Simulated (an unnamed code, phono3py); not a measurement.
Computed results, one entry a study.

```cif
data_snte
_symmetry_space_group_name_H-M 'Fm-3m'
_symmetry_Int_Tables_number 225
_cell_length_a 6.2357
_cell_length_b 6.2357
_cell_length_c 6.2357
_cell_angle_alpha 90.000
_cell_angle_beta 90.000
_cell_angle_gamma 90.000
_cell_volume 242.47
loop_
_atom_site_label
_atom_site_type_symbol
_atom_site_symmetry_multiplicity
_atom_site_Wyckoff_symbol
_atom_site_fract_x
_atom_site_fract_y
_atom_site_fract_z
_atom_site_occupancy
Sn1 Sn 4 a 0.00000 0.00000 0.00000 1
Te1 Te 4 b 0.50000 0.00000 0.00000 1
_calc_subject 'SnTe (Fm-3m): solver, mesh and scattering choices in phono3py'
_calc_method 'DFT LDA, scalar-relativistic, plane waves, PAW; PAW set soft_1; phono3py on the unnamed code's force constants (and 1 further level or step)'
_calc_program 'unnamed code and phono3py 4.10.0'
_calc_settings_of_one_run 'third order supercell 3×3×3, 6×6×6 supercell, pair cutoff 4.559 Å, q-mesh of the transport sums 17×17×17, isotopes natural, solver RTA, delta function tetrahedron'
_calc_notes 'The database entry behind the starting cell differs from later determinations by our own check (about 0.3 % short). The last step of the mesh series (19 to 25) moves κ at 300 K by +0.8 %, while the coarsest mesh gives 88 % of the densest value.'
_calc_kappa_at_300_k_rta_natural_isotopes_mesh_17x17x17 '5.39 W/m/K'
_calc_kappa_at_300_k_rta_pure_mesh_17x17x17 '5.56 W/m/K'
_calc_kappa_at_300_k_lbte_mesh_17x17x17 '6.89 W/m/K'
_calc_kappa_at_300_k_with_coherences_mesh_17x17x17 '5.48 W/m/K'
```

Wall times in the study that this comes from, which may hold more runs than are used here (LDA, SnTe, 2 atoms in the unit cell, third-order supercell 3×3×3), on shared hosts:

| program | run | k-mesh | cutoff | q-mesh | supercell | dense mesh | hardware | runs | wall time |
| --- | --- | --- | --- | --- | --- | --- | --- | --- | --- |
| unnamed code | finite-displacement phonons and thermal conductivity | 12×12×12 | 420 eV | 6×6×6 | – | 17×17×17 | 1 × NVIDIA GB200 (shared by up to 2 runs) with 18 threads of Arm Neoverse V2 | 1 | 13 min |
| phono3py | three-phonon scattering from given force constants | – | – | – | 6×6×6 | 17×17×17 | 8 threads of AMD EPYC 7R43 (Zen 3) | 10 | 19 to 93 s each |
| phono3py | three-phonon scattering from given force constants (altered settings) | – | – | – | 6×6×6 | 3×3×3 | 8 threads of AMD EPYC 7R43 (Zen 3) | 1 | 5.5 s |
| phono3py | three-phonon scattering from given force constants (altered settings) | – | – | – | 6×6×6 | 7×7×7 | 8 threads of AMD EPYC 7R43 (Zen 3) | 1 | 5.6 s |
| phono3py | three-phonon scattering from given force constants (altered settings) | – | – | – | 6×6×6 | 9×9×9 | 8 threads of AMD EPYC 7R43 (Zen 3) | 1 | 5.9 s |
| phono3py | three-phonon scattering from given force constants | – | – | – | 6×6×6 | 13×13×13 | 8 threads of AMD EPYC 7R43 (Zen 3) | 1 | 9.3 s |
| phono3py | three-phonon scattering from given force constants | – | – | – | 6×6×6 | 15×15×15 | 8 threads of AMD EPYC 7R43 (Zen 3) | 1 | 14 s |
| phono3py | three-phonon scattering from given force constants | – | – | – | 6×6×6 | 19×19×19 | 8 threads of AMD EPYC 7R43 (Zen 3) | 2 | 6 to 37 s each |
| phono3py | three-phonon scattering from given force constants | – | – | – | 6×6×6 | 25×25×25 | 8 threads of AMD EPYC 7R43 (Zen 3) | 1 | 2.6 min |

Each time is that of one step. Some steps read the files of earlier runs, which need not all be listed here.

[Logs are printed without paths, hosts, clocks, repeated set-up lines and the standing remarks that a program may print on its own settings, such as how far it seeks lower states.]

[Hosts, paths, dates, database ids (printed as entryN), source tags and the programs' standing remarks are cut or masked in the printed files.]

[A step with changed settings may run another functional than the one named; its input shows which.]
